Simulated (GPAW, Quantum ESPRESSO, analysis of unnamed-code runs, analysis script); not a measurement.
Records of electronic-structure calculations.

### AlN (P6_3mc):C_N, transition levels from a 72-atom cell (Quantum ESPRESSO)

The cell holds 72 atoms: 36 Al, 35 N and 1 C. Its edges and angles: a = 9.345 Å, b = 9.345 Å, c = 9.978 Å, α = 90.0°, β = 90.0°, γ = 120.0°. It derives from AlN (space group P6_3mc). Nearest the centre at fractional (0.556, 0.444, 0.440): C35 at 0.08 Å, Al26 at 1.95 Å, Al58 at 1.95 Å, Al33 at 1.95 Å, Al34 at 1.95 Å, Al37 at 3.05 Å, N36 at 3.08 Å, N60 at 3.09 Å.

| Item | Value |
| --- | --- |
| method | Quantum ESPRESSO plane-wave DFT, PBEsol, GBRV 1.5 PBEsol potentials; relaxation of all atoms of a defect supercell (and 2 further levels or steps) |
| program | Quantum ESPRESSO 7.5 and analysis script |
| settings of one run | k points one point (1/4, 1/4, 1/4), cutoff 544.228 eV, 148 bands, valence N: 5.0, Al: 3.0, C: 4.0 e, potential kinds N: us, Al: us, C: us, pp set GBRV 1.5 PBEsol, ecut scale 0.9, cell from relaxed with Quantum ESPRESSO at this level in an earlier run |
| cost | 2 runs, 25 min in all on 4 MPI ranks of Arm Neoverse V1, shared host (the runs of this entry) |
| notes | The program’s warnings: negative rho and the system is metallic, specify occupations. Keep in mind: one k-point off the zone centre stands for the whole zone; PBEsol makes the gap too small and tends to spread out bound carriers. |
| gap of the host | 4.08 eV |
| level (0/minus 1) | 0.88 eV above the valence top |
| formation energy at charge 0, Fermi level at the valence top, the exchanged atoms from their elements | 5.13 eV |
| formation energy at charge minus 1, Fermi level at the valence top, the exchanged atoms from their elements | 6.01 eV |

With Quantum ESPRESSO, C_N has (0/−1) at 0.88 eV above the valence top, in a gap of 4.08 eV (charges −1 to 0 were run). The largest correction, 0.259 eV at charge −1, is 0.261 eV from the point charge and -0.002 eV from the shift.

[Hosts, paths, dates, database ids (printed as entryN), source tags and the programs' standing remarks are cut or masked in the printed files.]
